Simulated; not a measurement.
# Ba3V2O8 (R-3m): N_O, q = −1, part 2 of 3

One charge state (−1) of a substitutional impurity in Ba3V2O8 (R-3m), run in a cell of 52 host atoms with 1 O taken out and 1 N put in.

Plane-wave PAW DFT, PBEsol; relaxation and single points of a defect supercell at fixed charge in a uniform background.

So far: Set-up; Relaxation, PBEsol.

## Step 3: Single point

Level of this step: plane-wave PAW DFT, PBEsol; single point of a charged defect supercell on the structure relaxed with PBEsol.

The relaxed structure is kept and the sampling changed to a 2×2×2 shifted mesh. This run also reports how far each state near the gap is spread.

The sampling is now a 2×2×2 shifted mesh.

qm1.point/input.yaml reads:

```yaml
crystal:
  checkpoint: "../qm1.relax.run"
  host: checkpoint
total_charge: -1
basis:
  ecutwfc: 420
  xc_grid: 2
hamiltonian:
  xc: pbesol
kpoints:
  mp_grid: { grid: [2, 2, 2], shift: [0.5, 0.5, 0.5] }
scf:
  occupations: { method: fermi_dirac, width: 0.01 }
  max_iter: 100
output:
  forces: true
  eigenvalues: true
  charged_corrections:
    epsilon: [4.01, 4.01, 4.07]
    static_epsilon: [36.75, 36.75, 11.05]
    defect_position: [0.378549, 0.636607, 0.696472]
  eigenstates: { localisation: true }
  populations: true
  band_densities: [{ bands: [v1, v1] }, { bands: [c1, c1] }]
  write_density: true
  write_potential: true
  volumetric_format: npy
  elf: true
checkpoint:
  read: "../qm1.relax.run"
  write: "../qm1.point.run"
  compress: false
  write_wavefunctions: false
  write_every: 100000
```

Command:

```
> dft run input.yaml --threads 4 --pin off --max-ram 6594MiB --backend cpu --events-out ev --progress --plain --runs-dir out
```

Numbers of over 12 decimals in the logs are rounded to 6 here.

What it wrote:

```text
[...]
crystal.checkpoint: the structure is that of <dir>, a `relax` run, at its step 9: its result, under pbesol at a charge of -1 e; 52 atoms read, 0 with a starting moment; crystal.structure_sha256 for this input is
[...]
Crystal: 52 atoms, lattice volume = 803.949 Å³
Basis set: ecut = 420 eV, 15673 PW (Γ), exchange–correlation on 160×160×108 points (8 copies of the dense FFT grid, shifted against one another)
Bands: 260, of which v1, the nominal top of the filled ones, is band 208 counted from 1 (207 counted from 0)
Symmetry: 1 space group operations
[...]
k-points: 4 of 8 (time reversal used)
[...]
SCF iter   7: F=-111258.882899 eV  HF=-111258.882899 eV  |F-HF|=1.51e-9  |Δ(HF+E_count)|=   2.81e-8  Δρ=1.13e-6  dr2=1.13e-8  ethr=2.40e-11  ⟨swp⟩=12.0  Hψ=6771  notcnv=0
SCF 1 converged in 7 iterations: F = -111258.882899 eV  dr2 = 1.13e-8
[...]
SCF converged after 7 iterations
Free energy (F): -111258.882899 eV
[...]
Internal energy: -111258.882899 eV  (E = F + TS)
E sigma→0 (E₀):  -111258.882899 eV
Fermi energy:    9.573184 eV
[...]
--- Forces (eV/Å), atoms counted from 1 ---
  atom   1  Ba    -0.09610518     0.04059092    -0.01408138
  atom   2  Ba     0.11150367    -0.06146539     0.01247752
  [... 11 atoms left out ...]
  atom  14  Ba    -0.09297675     0.05335819    -0.00046929
  [... 2 atoms left out ...]
  atom  17  V      0.07684448    -0.00474709     0.03956510
  [... 1 atom left out ...]
  atom  19  O     -0.06918534     0.04509859    -0.00880621
  [... 1 atom left out ...]
  atom  21  O     -0.00955960     0.01187154     0.01054136
  atom  22  N     -0.03147860     0.01653866     0.01034471
  atom  23  O     -0.08211061     0.02189870    -0.10946906
  [... 17 atoms left out ...]
  atom  41  Ba     0.11276590    -0.07026849     0.00489167
  atom  42  Ba    -0.01801187    -0.02406053     0.00240790
  [... 6 atoms left out ...]
  atom  49  O     -0.07058723     0.04180355    -0.10602335
  [... 3 atoms left out ...]
  max |Σ_I F_I| component: 2.64e-5 eV/Å
[...]
F Makov-Payne    = n/a  (the rows are of the electrons' constant alone; dft place-levels tells what screens the charge)
[...]
--- Band table (eV) ---
[...]
[... further k-points left out ...]
--- Löwdin populations: 52 sites ---
  site symbol       q [e]
     0     Ba      8.2404
     1     Ba      8.2374
  [... 11 atoms left out ...]
    13     Ba      8.2399
  [... 2 atoms left out ...]
    16      V     11.9130
  [... 1 atom left out ...]
    18      O      6.9132
  [... 1 atom left out ...]
    20      O      6.9524
    21      N      6.0768
    22      O      6.9551
  [... 17 atoms left out ...]
    40     Ba      8.2411
    41     Ba      8.2280
  [... 6 atoms left out ...]
    48      O      6.8582
  [... 3 atoms left out ...]
  spilling = 0.010122 (of n_electrons = 416.000000)
--- Band densities, each state counted as filled ---
  window                                       electrons  max residual (eV)  cut levels
  bands: [v1, v1]                               2.000000             2.4e-9           0
  bands: [c1, c1]                               2.000000             8.9e-5           0
```

Wall time 66 s (4 threads of Arm Neoverse V1, shared host); peak memory 3.9 GiB; 4.2 min of CPU time.

Under PBEsol at a 2×2×2 shifted mesh the largest force component on this structure is 0.11 eV/Å, so it isn't at rest in these settings.

From eigenstates.tsv, first k-point; energies on the run's zero. The participation number counts the atoms that a state is spread over, of 52; bands count from 0.

| spin | band | energy (eV) | occupation | participation | largest share on | share |
| --- | --- | --- | --- | --- | --- | --- |
| both | 202 | 6.909 | 2.00 | 25.3 | O32 | 0.07 |
| both | 203 | 6.965 | 2.00 | 21.2 | O33 | 0.12 |
| both | 204 | 7.179 | 2.00 | 4.5 | O19 | 0.38 |
| both | 205 | 7.564 | 2.00 | 3.0 | N22 | 0.55 |
| both | 206 | 7.923 | 2.00 | 3.2 | N22 | 0.53 |
| both | 207 | 8.236 | 2.00 | 3.0 | N22 | 0.53 |
| both | 208 | 10.900 | 0.00 | 12.8 | V44 | 0.17 |
| both | 209 | 10.925 | 0.00 | 13.1 | V30 | 0.17 |
| both | 210 | 10.993 | 0.00 | 11.4 | V44 | 0.18 |
| both | 211 | 11.080 | 0.00 | 12.6 | V18 | 0.14 |
| both | 212 | 11.115 | 0.00 | 11.0 | V44 | 0.18 |

Under PBEsol at the first k-point of a 2×2×2 shifted mesh, the highest filled state is spread over 3 of 52 atoms, and the lowest empty one, 2.66 eV above it, is spread over 13 of 52 atoms.

Löwdin populations of the atoms near the centre, and their excess over far atoms of the same element, which can also hold differences between inequivalent host sites (the log counts sites from 0):

| atom | distance from the centre (Å) | electrons | excess |
| --- | --- | --- | --- |
| N22 | 0.07 | 6.077 | - |
| V17 | 1.71 | 11.913 | 0.126 |
| Ba42 | 2.61 | 8.228 | -0.008 |
| Ba41 | 2.77 | 8.241 | 0.005 |
| O19 | 2.77 | 6.913 | 0.069 |
| O21 | 2.82 | 6.952 | 0.108 |
| Ba14 | 2.83 | 8.240 | 0.004 |
| O23 | 2.84 | 6.955 | 0.111 |

Smooth density of the highest filled band in the ac plane at fractional y = 0.636, through the centre, with atoms of Ba and O and N within 0.45 Å of it.

Ten steps, logarithmic in the rise over the least value, from '_' (0.0 Å⁻³) to '@' (1.1 Å⁻³), each cell a mean:
```
______..::--::==--..____________________________________________
____________________......______________________________________
________________::--------::..__________________________________
____......____..--==++**++==::..________________________________
__..::--::______..--++%%%%**==::________________________________
____::====______..::--##@@%%++::..____......____________________
______..----..__::==**%%%%**==::..____....______________________
________::--..__..--++%%@@##::__________________________________
________......____::==**##**--..________________________________
__________________..::--====--..________________________________
______________________..::::::..________________________________
__________________________....__________________________________
____________________....________________________________________
____________________::--::______________________________________
____________________..::::..____________________________..______
____________________..::::______________________________________
____________....______....______________________________________
____....__..::::..______________________________________________
__....::::--++==::..____________________________________________
__..::--++++%%**--::..__________________________________________
____..--++++%%##==::..__________________________________________
```
Columns run along a (11.5 Å), rows up along c (7.8 Å). Atoms in or near the plane, at fractional coordinates: Ba at (0.11, 0.38), O at (0.17, 0.02), N at (0.38, 0.69), O at (0.13, 0.70), O at (0.36, 0.30), Ba at (0.60, 0.39), O at (0.66, 0.02), O at (0.88, 0.70), O at (0.64, 0.70), O at (0.87, 0.31).

Smooth density of the lowest empty band in the ac plane at fractional y = 0.636, through the centre, with atoms of Ba and O and N within 0.45 Å of it.

Values in units of 1e-2 Å⁻³, 11 rows by 16 columns, each cell a mean:
```
0.0 0.0 0.0 0.0 0.0 0.0 0.0 0.0 0.0 0.0 0.1 0.2 0.1 0.0 0.0 0.0
0.0 0.0 0.1 0.1 0.1 0.0 0.0 0.0 0.0 0.0 0.6 1.1 1.2 0.1 0.0 0.0
0.0 0.1 0.1 0.1 0.1 0.0 0.1 0.0 0.1 0.5 0.3 1.9 1.9 0.2 0.6 0.1
0.0 0.1 0.1 0.0 0.0 0.0 0.1 0.0 0.0 0.3 0.6 0.3 0.6 0.2 0.8 0.1
0.0 0.0 0.0 0.0 0.0 0.0 0.0 0.0 0.0 0.0 0.1 0.1 0.0 0.0 0.2 0.1
0.1 0.1 0.0 0.0 0.0 0.0 0.0 0.0 0.1 0.1 0.0 0.1 0.1 0.1 0.1 0.1
0.0 0.1 0.0 0.0 0.1 0.2 0.1 0.0 0.0 0.1 0.0 0.0 0.1 0.6 0.2 0.0
0.0 0.1 0.0 0.0 0.1 0.6 0.5 0.0 0.0 0.0 0.1 0.0 0.1 1.4 1.0 0.1
0.0 0.0 0.0 0.0 0.0 0.2 0.3 0.0 0.0 0.0 0.0 0.0 0.1 0.4 0.5 0.1
0.0 0.0 0.0 0.0 0.0 0.0 0.0 0.0 0.0 0.1 0.1 0.1 0.0 0.0 0.0 0.0
0.0 0.0 0.0 0.1 0.0 0.0 0.0 0.0 0.0 0.1 0.7 0.6 0.0 0.0 0.0 0.0
```
Columns run along a (11.5 Å), rows up along c (7.8 Å). Atoms in or near the plane, at fractional coordinates: Ba at (0.11, 0.38), O at (0.17, 0.02), N at (0.38, 0.69), O at (0.13, 0.70), O at (0.36, 0.30), Ba at (0.60, 0.39), O at (0.66, 0.02), O at (0.88, 0.70), O at (0.64, 0.70), O at (0.87, 0.31).

ELF in the ac plane at fractional y = 0.636, through the centre, with atoms of Ba and O and N within 0.45 Å of it. It is the smooth field of the valence electrons, not physical close to the nuclei.

Ten even steps from '0' (0.02) to '9' (0.87), each cell a mean:
```
20037889730046751003789873002465
10012455320014651001234431000244
00221022112211220023112211221011
03675146326753100267623641576300
05898535437887400589863542789830
05986852238658830498586212866972
03885783148527960289578412875894
00589985138979961038999611699994
00136874114789841012577410257862
36531231000245313653122100012311
89986200000000038999620001100003
99789710145420049978971025653005
98327940379873049822894038998403
89526971389897218953796138878831
39989971288469613999997128856961
03788851169889720378874115888972
00122210026898730012221002688862
00135542001355310013443100134431
00479997300000000047998620000000
00489789610011100048989961000110
00279769830145420027988972002342
```
Columns run along a (11.5 Å), rows up along c (7.8 Å). Atoms in or near the plane, at fractional coordinates: Ba at (0.11, 0.38), O at (0.17, 0.02), N at (0.38, 0.69), O at (0.13, 0.70), O at (0.36, 0.30), Ba at (0.60, 0.39), O at (0.66, 0.02), O at (0.88, 0.70), O at (0.64, 0.70), O at (0.87, 0.31).

(Continued in part 3 of 3.)

[Logs are printed without paths, hosts, clocks, repeated set-up lines and the standing remarks that a program may print on its own settings, such as how far it seeks lower states.]

[Hosts, paths, dates, database ids (printed as entryN), source tags and the programs' standing remarks are cut or masked in the printed files.]

[A defect's name tells the site on which it was built; relaxed atoms can leave that site.]

[For some hosts the program warned that the k-mesh of the response run may be too coarse for force constants and the static dielectric constant; such warnings are not shown here.]
